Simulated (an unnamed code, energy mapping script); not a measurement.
# CrB2: energy mapping under PBE, part 2 of 2

Aim: the exchange couplings of CrB2 from the energies of a few collinear orders, and the ordering temperature that they give.

PBE; plane waves, collinear spin, no spin–orbit coupling.

So far. Step 9 (Order 7: parallel, cell D of 9 atoms): The run ends ferromagnetic. For each magnetic atom its energy differs from the parallel run of the first cell by -0.19 meV, an error that one common reference would have brought in. Step 10 (Order 8: uncompensated ++−, cell D of 9 atoms): The run ends ferrimagnetic, 17.30 meV a magnetic atom above the parallel order of its cell (energies taken at zero occupation width, not the printed F).

In doubt: warnings of the run leave room for a lower electronic state (step 12), so energies may not be the lowest and differences between runs may mislead.

## 11. Parallel start in cell E (9 atoms)

A new cell needs its own zero of energy.

This run holds the same structure in another cell (a 4.272 → 2.970 Å, b 4.272 → 2.970 Å, c 4.272 → 9.210 Å, α 74.0 → 90.0°, β 74.0 → 90.0°, γ 74.0 → 120.0°).

Contents of input.yaml:

```yaml
crystal:
  lattice:
    - [2.97, 0.0, 0.0]
    - [-1.485, 2.572095449, 0.0]
    - [0.0, 0.0, 9.21]
  atoms:
    - { symbol: Cr, position: [0.0, 0.0, 0.0], spin: 2.5 }
    - { symbol: Cr, position: [0.0, 0.0, 0.333333333], spin: 2.5 }
    - { symbol: Cr, position: [0.0, 0.0, 0.666666667], spin: 2.5 }
    - { symbol: B, position: [0.333333333, 0.666666667, 0.166666667] }
    - { symbol: B, position: [0.333333333, 0.666666667, 0.5] }
    - { symbol: B, position: [0.333333333, 0.666666667, 0.833333333] }
    - { symbol: B, position: [0.666666667, 0.333333333, 0.166666667] }
    - { symbol: B, position: [0.666666667, 0.333333333, 0.5] }
    - { symbol: B, position: [0.666666667, 0.333333333, 0.833333333] }
magnetization:
  spin_polarized: true
kpoints:
  mp_grid: { grid: [15, 15, 5] }
hamiltonian:
  xc: pbe
scf:
  occupations: { method: fermi_dirac, width: 0.1 }
output:
  eigenvalues: true
```

Command:

```
dft run input.yaml --threads 4 --pin off --max-ram 8192MiB --backend cpu --events-out ev --progress --plain --runs-dir out
```

It took 25 s on 4 threads of Arm Neoverse N1, shared host; peak memory 0.65 GiB.

The run ends ferromagnetic. For each magnetic atom its energy differs from the parallel run of the first cell by -0.01 meV, an error that one common reference would have brought in.

## 12. Uncompensated ++− start in cell E (9 atoms)

This order reverses 0 of the 6 neighbours at 2.97 Å, 1.33 of the 2 neighbours at 3.07 Å and 8 of the 12 neighbours at 4.27 Å, counted for an average magnetic atom.

input.yaml: that of step 11 with these lines changed.

```diff
@@ -8,3 +8,3 @@
     - { symbol: Cr, position: [0.0, 0.0, 0.333333333], spin: 2.5 }
-    - { symbol: Cr, position: [0.0, 0.0, 0.666666667], spin: 2.5 }
+    - { symbol: Cr, position: [0.0, 0.0, 0.666666667], spin: -2.5 }
     - { symbol: B, position: [0.333333333, 0.666666667, 0.166666667] }
```

It took 37 s on 4 threads; peak memory 0.68 GiB.

The run ends ferrimagnetic, 18.38 meV a magnetic atom above the parallel order of its cell (energies taken at zero occupation width, not the printed F).

## 13. From energies to couplings

Each energy difference is a sum of couplings weighted by the pairs that the order reverses. A few near shells are fitted to the differences by least squares. Energies are those extrapolated to zero occupation width, not the free energies F.

Energies from the parallel order of the same cell:

```
                      order  atoms  energy (meV a magnetic atom)  moments (μB)  moments kept as typed  opposed neighbours at 2.97, 3.07, 4.27 Å
         parallel in cell A      6                          0.00          1.15                    yes                                   0, 0, 0
   compensated +− in cell A      6                          7.63          1.27                    yes                                   4, 2, 4
         parallel in cell B      6                          0.00          1.15                    yes                                   0, 0, 0
   compensated +− in cell B      6                         27.60          1.31                    yes                                  0, 2, 12
         parallel in cell C      6                          0.00          1.14                    yes                                   0, 0, 0
   compensated +− in cell C      6                        -45.66          1.24                    yes                                   4, 0, 8
         parallel in cell D      9                          0.00          1.15                    yes                                   0, 0, 0
uncompensated ++− in cell D      9                         17.30  0.96 to 1.08                    yes                                4, 1.33, 4
         parallel in cell E      9                          0.00          1.15                    yes                                   0, 0, 0
uncompensated ++− in cell E      9                         18.38  1.10 to 1.43                    yes                                0, 1.33, 8
```

Fitted to E = −Σ J e·e over ordered pairs of unit vectors (J > 0 favours parallel moments):

```csv
pair,distance (Å),neighbours,J (meV)
Cr–Cr,2.97,6,-0.940
Cr–Cr,3.07,2,11.7
Cr–Cr,4.27,12,-0.803
Cr–Cr,5.14,6,-3.16
```

Adding the shell at 6.14 Å gives -0.94, 12, -0.80, -3.2 and -0.0085 meV and a mean-field temperature of 270 K, an exact solve that tests nothing.

Limits of this fit: moments change by up to 24 % between orders; near shells that these orders cannot separate enter the values.

In mean field these couplings order at 270 K, and give a Curie–Weiss temperature of -83.6 K.

## 14. Ordering temperature by Monte Carlo

Mean field ignores fluctuations and overstates the ordering temperature, so the model is also sampled. The heat capacity peaks where order sets in.

Classical unit spins with these couplings on 8×8×4 copies of a cell that holds the lowest order (512 spins), heat-bath sweeps, cooled from random directions, 1412 sweeps to settle and 4238 measured at each temperature, averaged over 4 runs.

```csv
T (K),order along the lowest pattern,net moment,heat capacity (k_B a spin)
32.4,0.70,0.01,1.04
55.5,0.66,0.02,1.08
90.1,0.58,0.02,1.25
113,0.41,0.02,1.40
136,0.26,0.02,1.81
171,0.15,0.03,1.21
194,0.12,0.03,0.90
217,0.10,0.03,0.70
240,0.09,0.03,0.54
274,0.08,0.03,0.41
297,0.07,0.03,0.35
```

The smoothed heat capacity peaks at 136 K. The order column follows one pattern alone; equivalent domains or another pattern share the rest.

## 15. Summary of results

| Quantity | Value |
| --- | --- |
| lowest order tried | compensated +− in cell C |
| largest fitted value (a combination of shells), Cr–Cr at 3.07 Å | 11.7 meV |
| ordering temperature, mean field | 270 K |
| heat-capacity peak, Monte Carlo | 136 K |

In words: Of the orders tried, CrB2 prefers the order “compensated +− in cell C” under PBE, with 4 of 6 neighbours at 2.97 Å, 0 of 2 neighbours at 3.07 Å and 8 of 12 neighbours at 4.27 Å opposed, and the heat capacity of the fitted model peaks near 136 K (Monte Carlo, classical spins). The largest fitted coupling is the Cr–Cr pair at 3.07 Å, ferromagnetic at 12 meV. The orders also reverse pairs at 5.94 Å, which are not fitted, so the fitted values hold their part too. With 5 differences for 4 couplings the fit misses by 0.016 meV at most, a small part of the spread. In the fitted orders moments change by up to 24 % against the parallel run of the same cell, so a model of fixed spins is doubtful here. Every order is gapless on its mesh at this level. In a metal exchange reaches farther, and a short model of fixed moments is less apt. Monte Carlo puts the peak at 0.50 of the mean-field temperature, since mean field leaves out fluctuations. In tests on simple cubic and body-centred models such peaks lay 5 to 6 % under the bulk value.

Comparison with the measured values:

| quantity | measured | PBE, Monte Carlo |
| --- | --- | --- |
| ordering temperature (spin model) (K) | 88.5 | 136 (+53.4 %) |

Measured values from arxiv:1412.1629 (2014).

How well it matches: The ordering temperature is off by +53.4 %. No cell relaxation is part of this session.

[Logs and program files are shortened in this print: banners, set-up blocks, solver, clock and traceback lines can be left out without a mark of their own.]

[Logs are printed without paths, hosts, clocks, repeated set-up lines and the standing remarks that a program may print on its own settings, such as how far it seeks lower states.]

[Hosts, paths, dates, database ids (printed as entryN), source tags and the programs' standing remarks are cut or masked in the printed files.]

[Where a cell is said to come from a database of computed structures, the database is the Materials Project.]
